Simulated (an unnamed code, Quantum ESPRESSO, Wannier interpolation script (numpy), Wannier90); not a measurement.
# Fe3Ge: anomalous Hall and Nernst conductivities from Wannier functions, part 3 of 3

Aim: the intrinsic anomalous Hall and Nernst conductivities of Fe3Ge, and how far they are converged.

Quantum ESPRESSO and Wannier90; PBE, plane waves, spinors with spin–orbit coupling; Wannier interpolation.

So far. Step 2 (Self-consistent run): The run ends ferromagnetic, in the typed pattern. Step 6 (A changed input): Wannier90 stops at any keyword that it doesn't know. The line has to be spelt as in its list of keywords or removed.

## Step 10: Sums over the zone

Level of this step: Wannier interpolation of PBE plane-wave DFT on spinors with spin-orbit coupling, PseudoDojo norm-conserving fully relativistic potentials; rigid bands, intrinsic parts; majority spin along the axis (Wannier interpolation script (numpy)).

Now the model is summed over the zone. Several meshes show the convergence; the finer ones use the symmetry of the state to skip equivalent points.

A script takes Wannier90's subspace and gauge as they are, with no iterations of its own, and reads the exact spin matrices. Pairs of states closer than 0.02 eV are damped in the spin and orbital sums (the key broadening serves the optics alone). Meshes are rounded to multiples of the Wannier mesh, and the results are averaged over the point group, which imposes its zeros and equalities. Vectors are given as (σ_yz, σ_zx, σ_xy). The axis is that of the majority spin, which the programs print as a positive magnetization (up less down electrons); the magnetic moment of electrons points against their spin, so papers that count along it give the other sign.

Contents of berry.in:

```
seed = w
model = wannier90
reduce_mesh = true
fermi_energy = 18.37488
temperature = 100
threads = 4
electrons = 28
moments = -0.000 0.000 2.365  0.000 -0.000 2.365  -0.000 0.000 2.365  -0.000 -0.000 -0.130
meshes = 15 15 15  33 33 33  48 48 48
outer_window = 5.94 63.15
frozen_window = 5.94 20.37
broadening = 0.1
plane = -0.5 -0.5 -0.0  1 0 0  0 1 0
plane_points = 61
node_window = 0.2
node_mesh = 10
```

Command:

```console
python berry.py berry.in
```

Log:

```text
Wannier interpolation of Berry-phase quantities

 bands 126, functions 62, k-points 27 (3 3 3), neighbours 6
 states in the outer window: 118 to 125; frozen: 36 to 39
 subspace: Omega_I = 36.3984 A^2 [...]; least singular value of the projections 2.79e-01; [...]; share on the trial orbitals 0.9829
 total spread 64.4684 A^2
   n      centre (A)                     spread (A^2)
   1    0.0000    1.8303    1.8303     1.5742
   2    0.0000    1.8303    1.8303     1.6031
   3    0.0000    1.8303    1.8303     1.5384
   4    0.0000    1.8303    1.8303     1.5758
   5    0.0000    1.8303    1.8303     1.6144
   6    0.0000    1.8303    1.8303     1.6178
[...]
sums are averaged over 16 operations of the point group (8 with time reversal)
 Fermi level of the model for 28 electrons at 100 K: 18.3725 eV (-2 meV from the typed one)
 model ready after 8 s

 anomalous Hall conductivity at the Fermi level (S/cm)
   mesh            T = 0: yz          zx          xy    |  T: yz          zx          xy       seconds   points summed
   15   15   15          0.0         0.0       -16.8  |         0.0         0.0        -1.3      10.1      3375
   33   33   33          0.0         0.0     -1666.0  |         0.0         0.0      -185.5      10.1      3402
   48   48   48          0.0         0.0      -547.6  |         0.0         0.0      -285.6      31.8     10935
 mesh 15 15 15: spin Hall z:xy x:yz y:zx     -69.8      44.8      -9.9; orbital    1915.9    1929.5    1896.8; Nernst   0.000   0.000   0.872
 mesh 33 33 33: spin Hall z:xy x:yz y:zx     -72.3      -5.1     -44.2; orbital    1935.7    1931.7    1876.9; Nernst   0.000   0.000   1.604
 mesh 48 48 48: spin Hall z:xy x:yz y:zx     -17.1       6.3     -47.2; orbital    1972.4    1963.5    1907.1; Nernst   0.000   0.000   2.786
 largest part removed by the averaging on the shifted mesh 15 15 15 (noise of model and mesh): ahc 17, shc 101, ohc 71

 at the Fermi level, T = 100 K: states below 28.002, density of states 3.366 /eV a cell
 anomalous Nernst conductivity yz zx xy (A/(m K)):     0.000     0.000     2.786
 plasma energies xx yy zz (eV):    4.217    4.217    4.213
 spin moment of the model (muB):    0.000    0.000    6.864
 orbital moment about the atoms (muB):   0.0000   0.0000   0.2115
 spin Hall conductivity ((hbar/e) S/cm); rows current, columns field
   x         0.0        0.0        0.0
             0.0        0.0        6.3
             0.0       47.2        0.0
   y         0.0        0.0       -6.3
             0.0        0.0        0.0
           -47.2        0.0        0.0
   z         0.0      -17.1        0.0
            17.1        0.0        0.0
             0.0        0.0        0.0
 orbital (atom-centred) Hall conductivity ((hbar/e) S/cm); rows current, columns field
   x         0.0        0.0        0.0
             0.0        0.0     1963.5
             0.0    -1907.1        0.0
   y         0.0        0.0    -1963.5
             0.0        0.0        0.0
          1907.1        0.0        0.0
   z         0.0     1972.4        0.0
         -1972.4        0.0        0.0
             0.0        0.0        0.0
[...]
curvature map on 61 x 61 points: largest |Omega| x y z (A^2)        0.0        0.0      197.7

 touching points of neighbouring bands within 0.2 eV: 35 found (22 s; the search isn't exhaustive)
    k (fractional)              lower band  E-EF (eV)  Chern number
  -0.5000  -0.4646  -0.0882       28      -0.125 line or unresolved
  -0.4703  -0.0832  -0.5000       29      -0.112 line or unresolved
  -0.0832  -0.4703   0.5000       29      -0.112 line or unresolved
  -0.5000   0.5000  -0.0875       29      -0.134 line or unresolved
  -0.4998  -0.0628  -0.5000       28      -0.117 line or unresolved
  -0.0627  -0.4998   0.5000       28      -0.117 line or unresolved
  -0.4999   0.1230  -0.5000       29      -0.185 line or unresolved
   0.1230  -0.4999   0.5000       29      -0.185 line or unresolved
   0.5000   0.5000   0.0875       29      -0.134 line or unresolved
   0.3099   0.4057   0.0000       29       0.151 line or unresolved
   0.4057   0.3099   0.0000       29       0.151 line or unresolved
   0.0000  -0.4246  -0.4243       29       0.061 line or unresolved
  -0.4246   0.0000  -0.4243       29       0.061 line or unresolved
   0.0600   0.5000   0.3949       28      -0.020 line or unresolved
   0.5000   0.0600   0.3949       28      -0.020 line or unresolved
   0.4364   0.4364   0.1330       28      -0.170 line or unresolved
   0.4929   0.4040   0.0000       30       0.169 line or unresolved
   0.4040   0.4929   0.0000       30       0.169 line or unresolved
  -0.1490   0.3808  -0.2700       28       0.192 line or unresolved
   0.3808  -0.1490  -0.2700       28       0.192 line or unresolved
   0.0000   0.0000   0.1805       28       0.191 line or unresolved
  -0.4364   0.4364  -0.1330       28      -0.170 line or unresolved
   0.2069  -0.5000   0.2083       28       0.159 line or unresolved
  -0.5000   0.2069   0.2083       28       0.159 line or unresolved
   0.4367  -0.4367  -0.1326       28      -0.170 line or unresolved
  -0.3808   0.1490  -0.2700       28       0.192 line or unresolved
   0.1490  -0.3808  -0.2700       28       0.192 line or unresolved
   0.0000  -0.4246   0.4243       29       0.061 line or unresolved
  -0.4246   0.0000   0.4243       29       0.061 line or unresolved
   0.0000   0.4246  -0.4243       29       0.061 line or unresolved
   0.4246   0.0000  -0.4243       29       0.061 line or unresolved
  -0.4410   0.0000   0.4410       30       0.124 line or unresolved
   0.0000  -0.4410   0.4410       30       0.124 line or unresolved
   0.0000   0.4410  -0.4410       30       0.124 line or unresolved
   0.4410   0.0000  -0.4410       30       0.124 line or unresolved

 done after 99 s
```

Wall time 99 s (4 threads of Arm Neoverse V1, shared host); peak memory 0.67 GiB; 4.5 min of CPU time.

The model misses the run's bands near the Fermi energy by more than 50 meV r.m.s. or 400 meV, so its sums are not taken as properties.

Numbers from this step:

- least singular value of the projections: 0.2789
- miss along the path near the Fermi energy, r.m.s.: 0.0368 eV
- miss along the path near the Fermi energy, largest: 0.4156 eV

## Step 11: Spin Hall conductivity by postw90

postw90 gives one component by its own formula, as a check of size and sign.

Contents of w.win:

```
(the same file with)
berry = true
berry_task = shc
shc_method = qiao
berry_kmesh = 12 12 12
shc_alpha = 1
shc_beta = 2
shc_gamma = 3
kubo_adpt_smr = false
kubo_smr_fixed_en_width = 0.1
fermi_energy_min = 17.3749
fermi_energy_max = 19.3749
fermi_energy_step = 0.1
```

Command:

```console
OMP_NUM_THREADS=1 mpirun -n 4 postw90.x w > shc.out
```

Log:

```text
[excerpt: banners, tables of k-points and intermediate centres left out]
                                    SYSTEM
                                    ------
                              Lattice Vectors (Ang)
                    a_1     3.660501   0.000000   0.000000
                    a_2     0.000000   3.660501   0.000000
                    a_3     0.000000   0.000000   3.660501
                   Unit Cell Volume:      49.04801  (Ang^3)
                        Reciprocal-Space Vectors (Ang^-1)
                    b_1     1.716483   0.000000   0.000000
                    b_2     0.000000   1.716483   0.000000
                    b_3     0.000000   0.000000   1.716483
 *----------------------------------------------------------------------------*
 |   Site       Fractional Coordinate          Cartesian Coordinate (Ang)     |
 +----------------------------------------------------------------------------+
 | fe   1   0.00000   0.50000   0.50000   |    0.00000   1.83025   1.83025    |
 | fe   2   0.50000   0.50000   0.00000   |    1.83025   1.83025   0.00000    |
 | fe   3   0.50000   0.00000   0.50000   |    1.83025   0.00000   1.83025    |
 | ge   1   0.00000   0.00000   0.00000   |    0.00000   0.00000   0.00000    |
 *----------------------------------------------------------------------------*
 *-------------------------------- POSTW90 -----------------------------------*
 |  Number of Wannier Functions               :                62             |
 |  Number of electrons per state             :                 1             |
 |  Scissor shift applied to conduction bands :             0.000             |
 |  Number of valence bands                   :       not defined             |
 |  Fermi energy     :      21 steps from   17.375 to   19.375 eV             |
[... cut ...]
 +----------------------------------------------------------------------------+
 | Completeness relation is fully satisfied [Eq. (B1), PRB 56, 12847 (1997)]  |
 +----------------------------------------------------------------------------+
 |                  b_k Vectors (Ang^-1) and Weights (Ang^2)                  |
 |                  ----------------------------------------                  |
 |            No.         b_k(x)      b_k(y)      b_k(z)        w_b           |
 |            ---        --------------------------------     --------        |
 +----------------------------------------------------------------------------+
 |                           b_k Directions (Ang^-1)                          |
 |                           -----------------------                          |
 |            No.           x           y           z                         |
 |            ---        --------------------------------                     |
 +----------------------------------------------------------------------------+
 Reading restart information from file w.chk :
 written on   at 21:29:58 ... done
 Reading overlaps from w.mmn in get_AA_R
 Reading spin matrices from w.spn in get_SS_R : Created
 Reading spin matrices from w.spn in get_SHC_R : Created
 Reading overlaps from w.mmn in get_SHC_R
 Properties calculated in module  b e r r y
   * Spin Hall Conductivity
     Qiao's SHC (Phys.Rev.B 98.214402)
     Fermi energy scan
 Calculation started
   k-points       wall      diff
 Interpolation grid: 12 12 12
 Using fixed smearing
       fixed smearing width    0.100 eV
 Output data files related to Spin Hall conductivity:
   * w-shc-fermiscan.dat
 All done: postw90 exiting
```

T = 0 K, mesh [12, 12, 12]. The spin Hall conductivity, z:xy by shift of the Fermi energy, zero at the Fermi energy typed for the model:

```tsv
shift of the Fermi energy (eV)	spin Hall conductivity, z:xy ((hbar/e) S/cm)
-1.000	-108
-0.900	-107
-0.800	-51.8
-0.700	-11.9
-0.600	-67.5
-0.500	-110
-0.400	-713
-0.300	-163
-0.200	-91.4
-0.100	-83.1
0.000	-76.1
0.100	-68.8
0.200	-34.3
0.300	59.3
0.400	-17.7
0.500	153
0.600	38.8
0.700	167
0.800	51.7
0.900	261
1.000	127
```

The scan is centred on the Fermi energy typed for the model. At zero temperature and on this coarse mesh it is a rough check.

## Step 12: Summary of results

```
Hall conductivities : none obtained
```

In words: No Hall value is taken from this chain: the model missed its limits, as told above.

[Logs and program files are shortened in this print: banners, set-up blocks, solver, clock and traceback lines can be left out without a mark of their own.]

[Logs are printed without paths, hosts, clocks, repeated set-up lines and the standing remarks that a program may print on its own settings, such as how far it seeks lower states.]

[Hosts, paths, dates, database ids (printed as entryN), source tags and the programs' standing remarks are cut or masked in the printed files.]

[Where a cell is said to come from a database of computed structures, the database is the Materials Project.]

[Lattice constants of own cells that a recipe calls measured were typed without a cited source.]

[This study's Quantum ESPRESSO runs used version 7.5.]
